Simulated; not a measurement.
# Be3N2 (P6_3/mmc): V_N (site 2), q = 0, part 2 of 2

Wanted: the geometry of V_N (site 2) at charge 0 in Be3N2 (P6_3/mmc), and the states that it brings. We take a cell of 120 host atoms with 1 N taken out.

Plane-wave PAW DFT, PBEsol; relaxation and single points of a defect supercell.

So far. Step 3 (Single point on the relaxed structure): Under PBEsol at the first k-point of a 2×2×2 shifted mesh, the highest filled state is spin up, spread over 13 of 119 atoms, and the lowest empty one, 0.54 eV above it, is spin down, spread over 15 of 119 atoms.

## Step 4: A twin run

The same structure is run with another model, to see what that does to the forces and levels; the change is named below.

The input, q0_M1.try0/input.yaml:

```yaml
crystal:
  lattice:
    - [8.51188336, 4.91433815, 0.0]
    - [-8.51188336, 4.91433815, 0.0]
    - [0.0, 0.0, 9.71005664]
  atoms:
    - { symbol: Be, position: [0.000507, 0.33394863, 0.07736147] }
    - { symbol: Be, position: [0.16709792, 0.16675963, 0.07726651] }
    - { symbol: Be, position: [0.33284551, -0.00098214, 0.07730414] }
    - { symbol: Be, position: [-9.728e-05, 0.16614122, 0.5779466] }
    - { symbol: Be, position: [0.16647037, -0.00042632, 0.5785233] }
    - { symbol: Be, position: [0.3356303, 0.33657794, 0.57817725] }
    - { symbol: Be, position: [-0.00038418, 0.1664113, 0.92123004] }
    - { symbol: Be, position: [0.16653811, -0.00035158, 0.92084412] }
    - { symbol: Be, position: [0.33563567, 0.33646819, 0.92134267] }
    - { symbol: Be, position: [0.00013262, 0.3336731, 0.42195718] }
    - { symbol: Be, position: [0.16745138, 0.16686822, 0.42190394] }
    - { symbol: Be, position: [0.33318533, -0.00080438, 0.42195072] }
    - { symbol: Be, position: [0.0003567, 8.267e-05, 0.24984108] }
    - { symbol: Be, position: [0.16565008, 0.3321575, 0.24951335] }
    - { symbol: Be, position: [0.33318778, 0.16606265, 0.249249] }
    - { symbol: Be, position: [-0.0038627, -0.00295841, 0.7502771] }
    - { symbol: Be, position: [0.16689538, 0.33340598, 0.74965931] }
    - { symbol: Be, position: [0.33400086, 0.1698455, 0.74953837] }
    - { symbol: "N", position: [-0.0006366, -0.0006579, -0.0013696] }
    - { symbol: "N", position: [0.16670778, 0.33324081, -0.00038329] }
    - { symbol: "N", position: [0.3332781, 0.16677339, -0.00106617] }
    - { symbol: "N", position: [-0.00045785, -0.00054882, 0.50028002] }
    - { symbol: "N", position: [0.16677532, 0.33323783, 0.49963862] }
    - { symbol: "N", position: [0.33348056, 0.16697463, 0.5005329] }
    - { symbol: "N", position: [-0.00010472, 0.33337909, 0.24962656] }
    - { symbol: "N", position: [0.16684309, 0.16636233, 0.24956412] }
    - { symbol: "N", position: [0.33304601, -0.00038261, 0.24959754] }
    - { symbol: "N", position: [-0.00033854, 0.16614766, 0.74962909] }
    - { symbol: "N", position: [0.16655903, -0.00047701, 0.74970016] }
    - { symbol: "N", position: [0.33738134, 0.34105007, 0.74975844] }
    - { symbol: Be, position: [-0.00044868, 0.83337886, 0.07725803] }
    - { symbol: Be, position: [0.16607152, 0.66653204, 0.07861668] }
    - { symbol: Be, position: [0.33030661, 0.49704881, 0.0803886] }
    - { symbol: Be, position: [5.139e-05, 0.66642736, 0.57809962] }
    - { symbol: Be, position: [0.17004538, 0.5021902, 0.57806078] }
    - { symbol: Be, position: [0.33412218, 0.83040598, 0.57805035] }
    - { symbol: Be, position: [4.163e-05, 0.66618091, 0.92131924] }
    - { symbol: Be, position: [0.16991895, 0.50214917, 0.92114307] }
    - { symbol: Be, position: [0.33432809, 0.83050438, 0.92112294] }
    - { symbol: Be, position: [-0.00034, 0.83346526, 0.42194908] }
    - { symbol: Be, position: [0.16569022, 0.66637871, 0.42062721] }
    - { symbol: Be, position: [0.33035733, 0.49675497, 0.41884649] }
    - { symbol: Be, position: [-0.00039744, 0.49968515, 0.24917315] }
    - { symbol: Be, position: [0.16636808, 0.83322939, 0.24965255] }
    - { symbol: Be, position: [0.33270071, 0.66648976, 0.25015588] }
    - { symbol: Be, position: [0.0033683, 0.50049866, 0.74944557] }
    - { symbol: Be, position: [0.16916519, 0.83190979, 0.74992474] }
    - { symbol: Be, position: [0.35301738, 0.66618951, 0.74963079] }
    - { symbol: "N", position: [0.0004102, 0.49982888, -0.00102906] }
    - { symbol: "N", position: [0.16700685, 0.83296365, -0.00121188] }
    - { symbol: "N", position: [0.3332616, 0.66639665, 0.004943] }
    - { symbol: "N", position: [0.00036596, 0.49989594, 0.50057931] }
    - { symbol: "N", position: [0.1669212, 0.83294249, 0.50039047] }
    - { symbol: "N", position: [0.33318943, 0.66645068, 0.49396789] }
    - { symbol: "N", position: [8.949e-05, 0.83343658, 0.24958336] }
    - { symbol: "N", position: [0.16559258, 0.66646208, 0.24958485] }
    - { symbol: "N", position: [0.33237335, 0.49888262, 0.24961888] }
    - { symbol: "N", position: [7.719e-05, 0.6662774, 0.74970937] }
    - { symbol: "N", position: [0.17461258, 0.50390464, 0.74963512] }
    - { symbol: "N", position: [0.33715603, 0.82873932, 0.74962234] }
    - { symbol: Be, position: [0.5001155, 0.33228471, 0.07856892] }
    - { symbol: Be, position: [0.66699279, 0.1664244, 0.07730224] }
    - { symbol: Be, position: [0.834399, 0.00077993, 0.07854687] }
    - { symbol: Be, position: [0.50004817, 0.16680918, 0.57802285] }
    - { symbol: Be, position: [0.66545224, -0.00398743, 0.57820862] }
    - { symbol: Be, position: [0.83298103, 0.33309175, 0.57849916] }
    - { symbol: Be, position: [0.49961997, 0.1661852, 0.92123843] }
    - { symbol: Be, position: [0.66558768, -0.00368606, 0.92125915] }
    - { symbol: Be, position: [0.83337181, 0.3328936, 0.92079634] }
    - { symbol: Be, position: [0.499802, 0.33243039, 0.42060316] }
    - { symbol: Be, position: [0.66698072, 0.16580961, 0.42192492] }
    - { symbol: Be, position: [0.83399593, 0.00064274, 0.4205425] }
    - { symbol: Be, position: [0.49999643, 0.00076024, 0.24877279] }
    - { symbol: Be, position: [0.66675775, 0.33286519, 0.25037642] }
    - { symbol: Be, position: [0.83360756, 0.16689335, 0.24896833] }
    - { symbol: Be, position: [0.499852, -0.00065177, 0.74911702] }
    - { symbol: Be, position: [0.66545858, 0.33560299, 0.75066964] }
    - { symbol: Be, position: [0.83056465, 0.16264768, 0.74875227] }
    - { symbol: "N", position: [0.49990282, -0.00039522, -0.00018806] }
    - { symbol: "N", position: [0.6664722, 0.33347774, -0.0015486] }
    - { symbol: "N", position: [0.83293133, 0.16599154, -0.00088524] }
    - { symbol: "N", position: [0.49995715, -0.00039535, 0.49993871] }
    - { symbol: "N", position: [0.66647592, 0.33344542, 0.50007816] }
    - { symbol: "N", position: [0.83290075, 0.16590586, 0.50076302] }
    - { symbol: "N", position: [0.4999536, 0.33209753, 0.24955956] }
    - { symbol: "N", position: [0.66695255, 0.16660123, 0.24958526] }
    - { symbol: "N", position: [0.83440883, 0.00090063, 0.24952925] }
    - { symbol: "N", position: [0.49976646, 0.1665429, 0.74965245] }
    - { symbol: "N", position: [0.66256989, -0.00842823, 0.7497442] }
    - { symbol: "N", position: [0.83306188, 0.33303571, 0.74966879] }
    - { symbol: Be, position: [0.49988314, 0.83586266, 0.08030019] }
    - { symbol: Be, position: [0.6696533, 0.66646211, 0.0803768] }
    - { symbol: Be, position: [0.83254872, 0.49934557, 0.07728052] }
    - { symbol: Be, position: [0.4997024, 0.66638973, 0.56145967] }
    - { symbol: Be, position: [0.66421141, 0.50062256, 0.5780489] }
    - { symbol: Be, position: [0.82987865, 0.83220323, 0.57813848] }
    - { symbol: Be, position: [0.49978557, 0.66621705, 0.93771117] }
    - { symbol: Be, position: [0.66399093, 0.50080377, 0.92121793] }
    - { symbol: Be, position: [0.82944054, 0.83186928, 0.92120467] }
    - { symbol: Be, position: [0.50019626, 0.83631674, 0.41880723] }
    - { symbol: Be, position: [0.6694832, 0.66660545, 0.41892429] }
    - { symbol: Be, position: [0.83286423, 0.499601, 0.42190607] }
    - { symbol: Be, position: [0.49995725, 0.49920149, 0.24894155] }
    - { symbol: Be, position: [0.66729883, 0.83379956, 0.24868083] }
    - { symbol: Be, position: [0.83426639, 0.66644962, 0.24981724] }
    - { symbol: Be, position: [0.49977775, 0.51941506, 0.74935573] }
    - { symbol: Be, position: [0.64645666, 0.81301281, 0.74961129] }
    - { symbol: Be, position: [0.83290577, 0.66634902, 0.74990545] }
    - { symbol: "N", position: [0.49991806, 0.49969808, 0.00531174] }
    - { symbol: "N", position: [0.66662485, 0.83310971, 0.00517446] }
    - { symbol: "N", position: [0.83311664, 0.66635803, -0.00051591] }
    - { symbol: "N", position: [0.4999505, 0.49978071, 0.49442423] }
    - { symbol: "N", position: [0.66670426, 0.83322936, 0.49454295] }
    - { symbol: "N", position: [0.83310342, 0.66645483, 0.49960807] }
    - { symbol: "N", position: [0.50004159, 0.8340927, 0.2495424] }
    - { symbol: "N", position: [0.66758407, 0.66651657, 0.24961257] }
    - { symbol: "N", position: [0.83316811, 0.49952804, 0.24959813] }
    - { symbol: "N", position: [0.66231959, 0.50362371, 0.74962187] }
    - { symbol: "N", position: [0.82505814, 0.82903888, 0.7496784] }
  host:
    repeats: [2, 2, 1]
    atoms:
      - { symbol: Be, position: [0.0, 0.66666667, 0.07824696] }
      - { symbol: Be, position: [0.33333333, 0.33333333, 0.07824696] }
      # ... 28 more atoms of the perfect host
basis:
  ecutwfc: 420
  xc_grid: 2
hamiltonian:
  xc: pbe
kpoints:
  mp_grid: { grid: [1, 1, 1], shift: [0.25, 0.25, 0.25] }
magnetization:
  spin_polarized: true
  initial_magnetization: 1
  spin_locking: { lock_magnetization: hard }
scf:
  occupations: { method: fixed }
  mixing: { algorithm: anderson, beta: 0.5, ndim: 2 }
  max_iter: 100
output:
  forces: true
  eigenvalues: true
  charged_corrections:
    epsilon: [4.54, 4.54, 5.47]
    static_epsilon: [11.71, 11.71, 32.82]
    defect_position: [0.5, 0.666667, 0.75]
```

Command:

```bash
$ dft run input.yaml --threads 4 --pin off --max-ram 7536MiB --backend cpu --events-out ev --progress --plain --runs-dir out
```

Wall time 82 s (4 threads of Arm Neoverse V2, shared host); peak memory 2.6 GiB.

The change under test: hamiltonian.xc = "pbe" (was "pbesol"), scf.mixing.algorithm = "anderson", scf.mixing.beta = 0.5 and scf.mixing.ndim = 2. Keys that steer the run, such as step limits, occupations and the start, can differ too, as the input shows.

With another functional, other potentials or another cell content the total energies don't compare. The largest force component is 0.056 eV/Å, against 0.018 at the end of the first run.

## Step 5: Summary of results

| Item | Value |
| --- | --- |
| charge | 0 |
| total moment | 1.00 μB, locked in the input |
| energy gained in the first finished relaxation of this state as set up | 2.87 eV, from the randomly displaced start |
| largest displacement from the ideal sites | 0.20 Å |
| atoms nearest to the centre | Be 1.44, Be 1.44, Be 1.45, Be 1.82, Be 1.83, N 2.77, N 2.77, N 2.77, N 2.77, N 2.77, N 2.77 Å |
| highest filled state at the first k-point | spin up, spread over 13 of 119 atoms |
| lowest empty state at the first k-point | 0.54 eV above it, spin down, spread over 15 of 119 atoms |
| largest contact hyperfine coupling | -37 MHz (9Be, Be97) |

What this shows: At charge 0 the cell relaxes by 2.87 eV from its start (a figure that depends in part on that start) in its first finished relaxation; after the last one (PBEsol) atoms stand up to 0.20 Å from the ideal sites; at the first k-point the highest filled state is spread over 13 of 119 atoms and the lowest empty one lies 0.54 eV above it. place-levels (PBEsol) holds charge 0 at 1 μB, and puts (+1/0) at 2.84 eV above the valence top, with a gap of 3.25 eV. The energy fell by 2.871 eV from the randomly displaced start; against the sites as typed, Be107 ends farthest off, by 0.20 Å, once the mean shift is taken out. Limits: PBEsol makes the gap too small and tends to spread out bound carriers.

[Logs are printed without paths, hosts, clocks, repeated set-up lines and the standing remarks that a program may print on its own settings, such as how far it seeks lower states.]

[Hosts, paths, dates, database ids (printed as entryN), source tags and the programs' standing remarks are cut or masked in the printed files.]

[A defect's name tells the site on which it was built; relaxed atoms can leave that site.]

[For some hosts the program warned that the k-mesh of the response run may be too coarse for force constants and the static dielectric constant; such warnings are not shown here.]
